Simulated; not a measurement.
# Preparing BaZrO3 (Pm-3m) as a host crystal

Aim: the runs on the perfect crystal BaZrO3 (Pm-3m) that a defect calculation needs first.

Main program and level: unnamed code; plane-wave PAW DFT, PBEsol; relaxation of the host's cell and atoms, in the first sound run; inputs show where later runs differ.

Experimental background.

“EXAFS study of lead-free relaxor ferroelectric BaTi(1-x)Zr(x)O3 at the Zr K-edge” (2006, arxiv:cond-mat/0602127) reports for BaZrO3, cubic perovskite, by X-ray diffraction (solid-state synthesised powder, 300 K): lattice constant a (cubic cell parameter) 4.192 ± 0.001 Å.

“Broadband dielectric spectroscopy of Ba(Zr,Ti)O3: dynamics of relaxors and diffuse ferroelectrics” (2013, arxiv:1312.3131) quotes from earlier work for BaZrO3, cubic perovskite (ceramic, earlier study, 10 K): static dielectric constant (static permittivity) about 40 [polycrystalline ceramic; value quoted from the authors' earlier paper].

**1. The structure**

Symmetry: Pm-3m, No. 221, cubic system. The conventional cell has a = 4.212 Å, b = 4.212 Å, c = 4.212 Å, α = 90.00°, β = 90.00°, γ = 90.00°. Nearest to Ba lie 12 O at 2.98 Å. Nearest to Zr lie 6 O at 2.11 Å. O has 2 Zr at 2.11 Å and 4 Ba at 2.98 Å nearest. Farther neighbours and most contacts between anions are not listed.

**2. Host cell relaxation**

Lattice and positions are set free, within the symmetry that the program keeps.

cell/input.yaml reads:

```yaml
crystal:
  lattice:
    - [4.2123872, 0.0, 0.0]
    - [0.0, 4.2123872, 0.0]
    - [0.0, 0.0, 4.2123872]
  atoms:
    - { symbol: Ba, position: [0.0, 0.0, 0.0] }
    - { symbol: Zr, position: [0.5, 0.5, 0.5] }
    - { symbol: O, position: [0.5, 0.0, 0.5] }
    - { symbol: O, position: [0.5, 0.5, 0.0] }
    - { symbol: O, position: [0.0, 0.5, 0.5] }
basis:
  ecutwfc: 420
  xc_grid: 2
hamiltonian:
  xc: pbesol
kpoints:
  mp_grid: { grid: [7, 7, 7] }
scf:
  occupations: { method: fixed }
  max_iter: 100
relax:
  f_tol: 0.005
  max_steps: 60
  cell: {}
output:
  forces: true
  stress: true
checkpoint:
  write: "../cell.run"
  compress: false
  write_wavefunctions: false
  write_every: 100000
```

The run is started by

```
$ dft run input.yaml --threads 4 --pin off --max-ram 6594MiB --backend cpu --events-out ev --progress --plain --runs-dir out
```

Numbers of over 12 decimals in the logs are rounded to 6 here.

Log:

```text
[... repeated set-up lines and file paths are left out, and long positions are rounded to six places ...]
Engine: dft, aarch64-unknown-linux-gnu
Pseudopotentials: kind: paw
Pseudopotential: Ba, paw, valence charge 10, recommended cutoff 420 eV (normal), Ba.paw
Pseudopotential: Zr, paw, valence charge 12, recommended cutoff 420 eV (normal), Zr.paw
Pseudopotential: O, paw, valence charge 6, recommended cutoff 420 eV (normal), O.paw
Functional definition: PBEsol
  exchange = pbesol_x
  correlation = pbesol_c
Crystal: 5 atoms, lattice volume = 74.745 Å³
Basis set: ecut = 420 eV, 1419 PW (Γ), exchange–correlation on 60×60×60 points (8 copies of the dense FFT grid, shifted against one another)
Bands: 25, of which v1, the nominal top of the filled ones, is band 20 counted from 1 (19 counted from 0)
Symmetry: 48 space group operations
Space group: Pm-3m (ITA 221), of the structure as read, at distance tolerance 4.2e-5 Å
k-points: 20 of 343
Non-local potential: Ba, projectors of the file, l = 0: 3, l = 1: 2, l = 2: 2, l = 3: 2
Non-local potential: Zr, projectors of the file, l = 0: 3, l = 1: 2, l = 2: 2, l = 3: 2
Non-local potential: O, projectors of the file, l = 0: 2, l = 1: 2, l = 2: 1
PAW form: soft (Blöchl's): semilocal exchange-correlation on the pseudo side does not see the compensation charge
PAW frozen core: Ba, regenerated for the run's functional, and the local potential with it (the file was generated under x = pbe(κ = 0.804, μ = 0.219515), c = pbe(β = 0.066725))
PAW frozen core: Zr, regenerated for the run's functional, and the local potential with it (the file was generated under x = pbe(κ = 0.804, μ = 0.219515), c = pbe(β = 0.066725))
PAW frozen core: O, regenerated for the run's functional, and the local potential with it (the file was generated under x = pbe(κ = 0.804, μ = 0.219515), c = pbe(β = 0.066725))
PAW one-centre angular grid: Ba, 194 points (default); XC on 64 Gauss nodes
PAW one-centre angular grid: Zr, 590 points (default); XC on 64 Gauss nodes
PAW one-centre angular grid: O, 110 points (default); XC on 64 Gauss nodes
Initial density: superposition of atomic densities (neutral atoms: chi_scale 0, normalization atom), corrected by the library's trained network
Initial wavefunctions: pseudopotential atomic-orbital guess
Functional: x = pbesol(κ = 0.804, μ = 0.123457), c = pbesol(β = 0.046)
SCF iter   1: F=—  HF=-11683.014604 eV  |F-HF|=—  |Δ(HF+E_count)|=         —  Δρ=1.60e-2  dr2=1.66e-1  ethr=1.77e-3  ⟨swp⟩=4.5  Hψ=2155  notcnv=0  defer=44
preconditioner: auto → Resta (q_TF=auto, 2.458 Å⁻¹)  ε∞=3.8  [insulator: Δε(μ)=2.943 eV  Ē_g=15.915 eV  n_scr=18 (ndim 8)  ℏωp=26.5 eV  f_vac=0.000  ε∞_Penn≈3.8]
SCF iter   2: F=—  HF=-11682.977789 eV  |F-HF|=—  |Δ(HF+E_count)|=   3.68e-2  Δρ=5.13e-3  dr2=1.35e-2  ethr=4.14e-4  ⟨swp⟩=2.1  Hψ=975  notcnv=0  defer=51
SCF iter   3: F=—  HF=-11682.974672 eV  |F-HF|=—  |Δ(HF+E_count)|=   3.12e-3  Δρ=1.16e-3  dr2=7.87e-4  ethr=3.38e-5  ⟨swp⟩=2.2  Hψ=823  notcnv=0  defer=56
SCF iter   4: F=—  HF=-11682.974649 eV  |F-HF|=—  |Δ(HF+E_count)|=   2.22e-5  Δρ=1.55e-4  dr2=1.15e-5  ethr=1.97e-6  ⟨swp⟩=2.0  Hψ=925  notcnv=0  defer=55
SCF iter   5: F=—  HF=-11682.974670 eV  |F-HF|=—  |Δ(HF+E_count)|=   2.03e-5  Δρ=3.89e-5  dr2=1.21e-6  ethr=2.87e-8  ⟨swp⟩=2.0  Hψ=860  notcnv=0  defer=22
SCF iter   6: F=-11682.974670 eV  HF=-11682.974670 eV  |F-HF|=7.85e-8  |Δ(HF+E_count)|=   1.19e-7  Δρ=1.04e-5  dr2=7.30e-8  ethr=2.50e-10  ⟨swp⟩=3.9  Hψ=2240  notcnv=0
SCF 1 converged in 6 iterations: F = -11682.974670 eV  dr2 = 7.30e-8
  greatest PAW one-centre occupation: 0.996 electrons in one spin orbital (limit 2), on the Zr atom at site 1 (counted from 0), in its partial waves of l = 0
relax step   1: F+E_penalty+E_count = -11682.97466971 eV  Δ(F+E_penalty+E_count) = +0.000e0 eV  max|allowed force component| = 1.817e-29 eV/Å  Δτ_max = 0.0000 Å  P = -3.520 GPa  Ω = 74.745 Å³  (6 SCF iters, dr2 threshold 1.00e-7 eV, accepted)
[... the SCF cycles and remarks between the steps are left out from here to the last step ...]
relax step   2: F+E_penalty+E_count = -11682.99554804 eV  Δ(F+E_penalty+E_count) = -2.088e-2 eV  max|allowed force component| = 2.161e-29 eV/Å  Δτ_max = 0.0000 Å  P = +2.088 GPa  Ω = 72.234 Å³  energy of the carried Pulay correction = +8.368e-3 eV  (5 SCF iters, dr2 threshold 5.00e-7 eV, accepted)
relax step   3: F+E_penalty+E_count = -11682.99816047 eV  Δ(F+E_penalty+E_count) = -2.612e-3 eV  max|allowed force component| = 1.204e-29 eV/Å  Δτ_max = 0.0000 Å  P = -0.070 GPa  Ω = 73.149 Å³  energy of the carried Pulay correction = +5.287e-3 eV  (5 SCF iters, dr2 threshold 5.00e-7 eV, accepted)
relax step   4: F+E_penalty+E_count = -11682.99826779 eV  Δ(F+E_penalty+E_count) = -1.073e-4 eV  max|allowed force component| = 3.971e-30 eV/Å  Δτ_max = 0.0000 Å  P = -0.001 GPa  Ω = 73.119 Å³  energy of the carried Pulay correction = +5.387e-3 eV  (4 SCF iters, dr2 threshold 1.23e-8 eV, accepted)
relax step   5: F+E_penalty+E_count = -11682.99323112 eV  Δ(F+E_penalty+E_count) = +5.037e-3 eV  max|allowed force component| = 4.786e-30 eV/Å  Δτ_max = 0.0000 Å  P = -0.117 GPa  Ω = 73.119 Å³  stress off target by 1.17e-1 GPa  SCF on the basis re-selected at this cell (its energy is not comparable with the rows above)  (5 SCF iters)
relax step   6: F+E_penalty+E_count = -11682.99342301 eV  Δ(F+E_penalty+E_count) = -1.919e-4 eV  max|allowed force component| = 4.228e-29 eV/Å  Δτ_max = 0.0000 Å  P = -0.001 GPa  Ω = 73.068 Å³  energy of the carried Pulay correction = +1.730e-4 eV  (4 SCF iters, dr2 threshold 3.43e-8 eV, accepted)
iter 1 solved again at ethr=1.42e-7 eV; its pass at ethr=3.10e-3 eV (dr2=5.69e-5 eV) is discarded
SCF iter   1: F=—  HF=-11682.993367 eV  |F-HF|=—  |Δ(HF+E_count)|=         —  Δρ=7.89e-6  dr2=1.13e-8  ethr=1.42e-7  ⟨swp⟩=3.0  Hψ=3434  notcnv=0  defer=55
eigensolver tolerance schedule: the retry pair's looser diagonalisation over-reported the residual by 5014.41 of it (diagonalisation noise at 0.30 of the residual, at the tolerance the schedule requests for it); [...]
SCF iter   2: F=—  HF=-11682.993370 eV  |F-HF|=—  |Δ(HF+E_count)|=   2.67e-6  Δρ=3.48e-6  dr2=3.39e-9  ethr=2.84e-11  ⟨swp⟩=3.2  Hψ=1271  notcnv=0  defer=43
SCF iter   3: F=—  HF=-11682.993370 eV  |F-HF|=—  |Δ(HF+E_count)|=  7.75e-10  Δρ=2.35e-6  dr2=1.37e-9  ethr=8.48e-12  ⟨swp⟩=1.1  Hψ=483  notcnv=0  defer=43
SCF iter   4: F=—  HF=-11682.993370 eV  |F-HF|=—  |Δ(HF+E_count)|=   1.01e-9  Δρ=8.30e-7  dr2=4.19e-10  ethr=3.41e-12  ⟨swp⟩=2.5  Hψ=850  notcnv=0  defer=43
SCF iter   5: F=-11682.993370 eV  HF=-11682.993370 eV  |F-HF|=7.28e-12  |Δ(HF+E_count)|=  7.46e-11  Δρ=3.12e-7  dr2=2.37e-11  ethr=1.00e-12  ⟨swp⟩=4.0  Hψ=2104  notcnv=0
SCF 7 converged in 5 iterations: F = -11682.993370 eV  dr2 = 2.37e-11
relax step   7: F+E_penalty+E_count = -11682.99336977 eV  Δ(F+E_penalty+E_count) = +5.324e-5 eV  max|allowed force component| = 6.090e-29 eV/Å  Δτ_max = 0.0000 Å  P = -0.003 GPa  Ω = 73.068 Å³  stress off target by 3.08e-3 GPa  SCF on the basis re-selected at this cell (its energy is not comparable with the rows above)  (5 SCF iters)
basis re-selected at this cell: Δ(F+E_penalty+E_count) = +5.324e-5 eV, ΔP = -0.002 GPa vs the last step (what re-selecting the basis moved, of the pressure what is left beyond the Pulay correction that the steps carried, after the strain that the cell walked [...]
SCF converged after 5 iterations
Free energy (F): -11682.993370 eV
Harris-Foulkes:  -11682.993370 eV  (|F-HF|=7.28e-12)
Internal energy: -11682.993370 eV  (E = F + TS)
E sigma→0 (E₀):  -11682.993370 eV
Fermi energy:    9.717504 eV
--- Per-component energies (eV) ---
  E_band       = -91.313712
  E_kinetic    = 1031.513986
  E_local      = -1928.742755  (includes V_loc(G=0)·N_el)
  E_nonlocal   = 279.851943
  E_hartree    = 680.774612
  E_xc         = -550.301032
  E_vxc        = -612.197315  (∫ρ·V_xc dr)
  E_paw        = -8495.846905  (= ΣΔE_a)
  E_vpaw       = -223.296078  (= ΣTr[D̂ρ^β])
  E_aug_tail   = 0.007365  (compensation charges beyond the density's cutoff)
  E_ewald      = -2700.673601
  E_core_change = 0.423017  (= ΣΔE_core)
  E_smearing   = -0.000000  (= −TS)
  E_closure    = -0.000000  (closes the sum)
  Σ components = -11682.993370   (vs F -11682.993370, Δ=0.00e0)
--- Forces (eV/Å), atoms counted from 1 ---
  atom   1  Ba     0.00000000    -0.00000000     0.00000000
  atom   2  Zr    -0.00000000     0.00000000    -0.00000000
  atom   3  O      0.00000000     0.00000000     0.00000000
  atom   4  O     -0.00000000    -0.00000000     0.00000000
  atom   5  O     -0.00000000     0.00000000     0.00000000
  max |Σ_I F_I| component: 7.42e-29 eV/Å
--- Stress (GPa, compression-positive) ---
       -0.003077      -0.000000      -0.000000
       -0.000000      -0.003077       0.000000
       -0.000000       0.000000      -0.003077
  P = ⅓ Tr σ = -0.0031 GPa (-0.031 kbar)
--- Relaxed structure (5 steps of the walk, 5 accepted, 2 SCFs on fresh bases) ---
  F+E_penalty+E_count = -11682.99336977 eV   max|allowed force component| = 6.090e-29 eV/Å   (the final SCF, on the basis selected at the relaxed cell)
  cell:  # Å, volume = 73.0680 Å³
    - [4.180637, 0, 0]
    - [0, 4.180637, 0]
    - [0, 0.0, 4.180637]
  atoms:
    - { symbol: Ba, position: [0, 0, 0] }
    - { symbol: Zr, position: [0.500000, 0.500000, 0.500000] }
    - { symbol: O, position: [0.500000, 0, 0.500000] }
    - { symbol: O, position: [0.500000, 0.500000, 0] }
    - { symbol: O, position: [0, 0.500000, 0.500000] }
```

Run time: 3.5 s. Hardware: 4 threads of Arm Neoverse V2, shared host; peak memory 0.41 GiB; 12 s of CPU time.

Step by step:

| step | energy less that of the first step (eV) | largest force component (eV/Å) | pressure (GPa) | volume (Å³) |
| --- | --- | --- | --- | --- |
| 1 | 0.0000 | 0.0000 | -3.52 | 74.75 |
| 2 | -0.0209 | 0.0000 | 2.09 | 72.23 |
| 3 | -0.0235 | 0.0000 | -0.07 | 73.15 |
| 4 | -0.0236 | 0.0000 | 0.00 | 73.12 |
| 5 | -0.0186 | 0.0000 | -0.12 | 73.12 |
| 6 | -0.0188 | 0.0000 | 0.00 | 73.07 |
| 7* | -0.0187 | 0.0000 | 0.00 | 73.07 |

Relaxation steps marked * repeat the geometry before them on a plane-wave basis chosen anew for their cell, so energy and pressure can jump there. The log counts 2 steps on a newly chosen plane-wave basis, not all of them marked here; energy and pressure can jump at such steps.

Forces are held to the 48 operations that the run works with; a distortion that breaks them can't arise in this run.

| conventional cell, symmetrised | before | after | change |
| --- | --- | --- | --- |
| a (Å) | 4.212 | 4.181 | -0.8 % |
| b (Å) | 4.212 | 4.181 | -0.8 % |
| c (Å) | 4.212 | 4.181 | -0.8 % |
| volume (Å³/atom) | 14.95 | 14.61 | -2.2 % |

Final coordinates:

```xyz
5
Lattice="4.1806 0.0000 0.0000 0.0000 4.1806 0.0000 0.0000 0.0000 4.1806" Properties=species:S:1:pos:R:3 pbc="T T T"
Ba    0.0000    0.0000    0.0000
Zr    2.0903    2.0903    2.0903
O     2.0903    0.0000    2.0903
O     2.0903    2.0903    0.0000
O     0.0000    2.0903    2.0903
```

This step gave:

| Property | Result |
| --- | --- |
| pressure | -0.003077 GPa |

The relaxation ends with a pressure of 0.00 GPa.

**3. Dielectric tensors of the host**

The response to a uniform electric field gives the electronic dielectric tensor.

This step: plane-wave PAW DFPT, PBEsol; dielectric tensors, Born charges and zone-centre modes of the host.

eps/input.yaml reads:

```yaml
crystal:
  lattice:
    - [4.1806367287, 0.0, 0.0]
    - [0.0, 4.1806367287, 0.0]
    - [0.0, 0.0, 4.1806367287]
  atoms:
    - { symbol: Ba, position: [0.0, 0.0, 0.0] }
    - { symbol: Zr, position: [0.5, 0.5, 0.5] }
    - { symbol: O, position: [0.5, 0.0, 0.5] }
    - { symbol: O, position: [0.5, 0.5, 0.0] }
    - { symbol: O, position: [0.0, 0.5, 0.5] }
basis:
  ecutwfc: 420
hamiltonian:
  xc: pbesol
kpoints:
  mp_grid: { grid: [6, 6, 6] }
scf:
  occupations: { method: fixed }
  max_iter: 100
phonons:
  method: dfpt
  dielectric: true
  rigid_motions: translations
```

Log:

```text
[...]
Crystal: 5 atoms, lattice volume = 73.068 Å³
Basis set: ecut = 420 eV, 1365 PW (Γ), exchange–correlation on 60×60×60 points (8 copies of the dense FFT grid, shifted against one another)
Bands: 25, of which v1, the nominal top of the filled ones, is band 20 counted from 1 (19 counted from 0)
Symmetry: 48 space group operations
k-points: 80 of 216 (irreducible under 2 space group operations, time reversal used)
[...]
SCF iter   1: F=—  HF=-11683.032300 eV  |F-HF|=—  |Δ(HF+E_count)|=         —  Δρ=1.60e-2  dr2=1.61e-1  ethr=1.77e-3  ⟨swp⟩=4.5  Hψ=8652  notcnv=0  defer=169
[...]
SCF iter   8: F=-11682.993114 eV  HF=-11682.993114 eV  |F-HF|=0.00e0  |Δ(HF+E_count)|=   1.03e-9  Δρ=1.59e-7  dr2=1.38e-11  ethr=1.00e-12  ⟨swp⟩=12.8  Hψ=15200  notcnv=0
SCF 1 converged in 8 iterations: F = -11682.993114 eV  dr2 = 1.38e-11
[...]
DFPT response loops at Γ: preconditioner auto → none (the input reference at scf.mixing.eps_inf says where Resta's filter doesn't serve); β = 0.50; Broyden in place of MSR1
── the response to a field inside a basis, on 6×6×6 k-points: an SCF that follows is theirs, and a resumed run solves both again ──
Bands: 21, of which v1, the nominal top of the filled ones, is band 20 counted from 1 (19 counted from 0)
k-points: 10 of 216
[...]
Eigensolver: Dense (10 Hₖ)
SCF iter   1: F=—  HF=-11682.992556 eV  |F-HF|=—  |Δ(HF+E_count)|=         —  Δρ=4.94e-4  dr2=3.12e-5  ethr=1.00e-1
[...]
SCF iter   4: F=-11682.992558 eV  HF=-11682.992558 eV  |F-HF|=4.09e-9  |Δ(HF+E_count)|=   3.89e-7  Δρ=4.31e-6  dr2=1.08e-8  ethr=3.08e-9
SCF 1 converged in 4 iterations: F = -11682.992558 eV  dr2 = 1.08e-8
[...]
SCF converged after 8 iterations
Free energy (F): -11682.993114 eV
[...]
Internal energy: -11682.993114 eV  (E = F + TS)
E sigma→0 (E₀):  -11682.993114 eV
Fermi energy:    9.774141 eV
[...]
--- Band table (eV; the first three rows and the last of 80) ---
[...]
[... further k-points left out ...]
--- Phonons (Γ-DFPT): 4 representative perturbations + reference, on 80 of 216 k-points (Σ response iterations 13) ---
  k mesh reduced under 2 symmetry operations, with k and −k counted as one. Each operation leaves every solved perturbation unchanged. A smaller set is not considered because the run solves the response to a homogeneous field
  ASR residual: 1.482e-4 → 0.000e0 eV/Å²; symmetrization residual: 3.893e-6 eV/Å²
  ASR residual per site (eV/Å²): 4.22e-5 1.48e-4 3.25e-5 3.25e-5 3.25e-5
  Γ frequencies (cm⁻¹): 0.00 0.00 0.00 87.95 87.95 87.95 174.02 174.02 174.02 188.48 188.48 188.48 502.19 502.19 502.19
  ε∞ (high-frequency dielectric tensor):
        4.932976     0.000000     0.000000
        0.000000     4.932976     0.000000
        0.000000     0.000000     4.932976
  ε⁰ (static dielectric tensor: ions relaxed, cell fixed):
       75.560895     0.000000     0.000000
        0.000000    75.560895     0.000000
        0.000000     0.000000    75.560895
  ε⁰ − ε∞ (ionic part):
       70.627918     0.000000     0.000000
        0.000000    70.627918     0.000000
        0.000000     0.000000    70.627918
  softest optical mode at Γ: 87.95 cm⁻¹; the repairs (sum rule, projections) moved no ω² at Γ by more than (1.24 cm⁻¹)²
  Born effective charges Z* (e; rows j = field, columns β = displacement):
    site 0:
         2.74996   -0.00000   -0.00000
        -0.00000    2.74996    0.00000
        -0.00000   -0.00000    2.74996
    site 1:
         6.09985   -0.00000   -0.00000
        -0.00000    6.09985    0.00000
        -0.00000   -0.00000    6.09985
    site 2:
        -2.01803   -0.00000    0.00000
         0.00000   -4.81376    0.00000
         0.00000    0.00000   -2.01803
    site 3:
        -2.01803    0.00000   -0.00000
        -0.00000   -2.01803    0.00000
        -0.00000   -0.00000   -4.81376
    site 4:
        -4.81376    0.00000   -0.00000
         0.00000   -2.01803    0.00000
        -0.00000   -0.00000   -2.01803
  Z* charge neutrality: 1.108e-2 e pre-enforcement
  solved inside a basis spanned on kpoints, on 6×6×6 k-points, its susceptibility summed on 10×10×10: ε∞ is read to err by 1.6e-2, Z* by 3.4e-2 e (field_mesh: kpoints solves on kpoints); Z* is corrected for what the basis lacks
  optical modes at Γ without the LO–TO term, one row a degenerate level:
      ω (cm⁻¹)  modes    IR ((D/Å)²/amu)
         87.95      3            39.7875
        174.02      3             0.0000
        188.48      3            66.5293
        502.19      3            61.2046
  optical modes at Γ + LO–TO along q̂ = [1.0000, 0.0000, 0.0000]:
      ω (cm⁻¹)  modes    IR ((D/Å)²/amu)
         87.95      2            26.5250
        130.01      1             0.1286
        174.02      3             0.0000
        188.48      2            44.3529
        362.69      1             6.1128
        502.19      2            40.8030
        690.97      1            49.5991
  optical modes at Γ + LO–TO along q̂ = [0.0000, 1.0000, 0.0000]:
      ω (cm⁻¹)  modes    IR ((D/Å)²/amu)
         87.95      2            26.5250
        130.01      1             0.1286
        174.02      3             0.0000
        188.48      2            44.3529
        362.69      1             6.1128
        502.19      2            40.8030
        690.97      1            49.5991
  optical modes at Γ + LO–TO along q̂ = [0.0000, 0.0000, 1.0000]:
      ω (cm⁻¹)  modes    IR ((D/Å)²/amu)
         87.95      2            26.5250
        130.01      1             0.1286
        174.02      3             0.0000
        188.48      2            44.3529
        362.69      1             6.1128
        502.19      2            40.8030
        690.97      1            49.5991
```

Run time: 31 s. Hardware: 4 threads; peak memory 0.99 GiB.

Electronic dielectric tensor:

```
4.93 0.00 0.00
0.00 4.93 0.00
0.00 0.00 4.93
```

Static dielectric tensor:

```
75.56  0.00  0.00
 0.00 75.56  0.00
 0.00  0.00 75.56
```

The electronic dielectric tensor is isotropic, 4.93. The static dielectric tensor is isotropic, 75.56.

**4. What came out**

* primitive cell vectors, lengths: 4.181, 4.181, 4.181 Å
* electronic dielectric constant: 4.93
* static dielectric constant: 75.56
* gap on the k-mesh of the response run (PBEsol): 3.17 eV

In words: The cell shrank by 2.2 % in volume. The k-mesh can miss the band edges, so this gap is an upper bound at this level. All at zero temperature.

Calculation against experiment:

```
                                       quantity  measured           PBEsol
                         lattice constant a (Å)     4.192   4.181 (-0.3 %)
static dielectric constant (mean of the tensor)        40  75.56 (+88.9 %)
```

Measured values from arxiv:cond-mat/0602127 (2006) and arxiv:1312.3131 (2013).

**Verdict.** The lattice constant a is off by -0.3 %: good agreement. The static dielectric constant is off by +88.9 %. The grades are ours: good and fair within 0.7 and 1.5 % for the lattice constant a and 10 and 25 % for the static dielectric constant. Zero-point motion and thermal expansion (measured at up to 300 K) are not in the computed lattice constants and static dielectric constant.

[Logs are printed without paths, hosts, clocks, repeated set-up lines and the standing remarks that a program may print on its own settings, such as how far it seeks lower states.]

[Hosts, paths, dates, database ids (printed as entryN), source tags and the programs' standing remarks are cut or masked in the printed files.]

[Runs of the host that timed out are not shown.]

[For some hosts the program warned that the k-mesh of the response run may be too coarse for force constants and the static dielectric constant; such warnings are not always shown.]
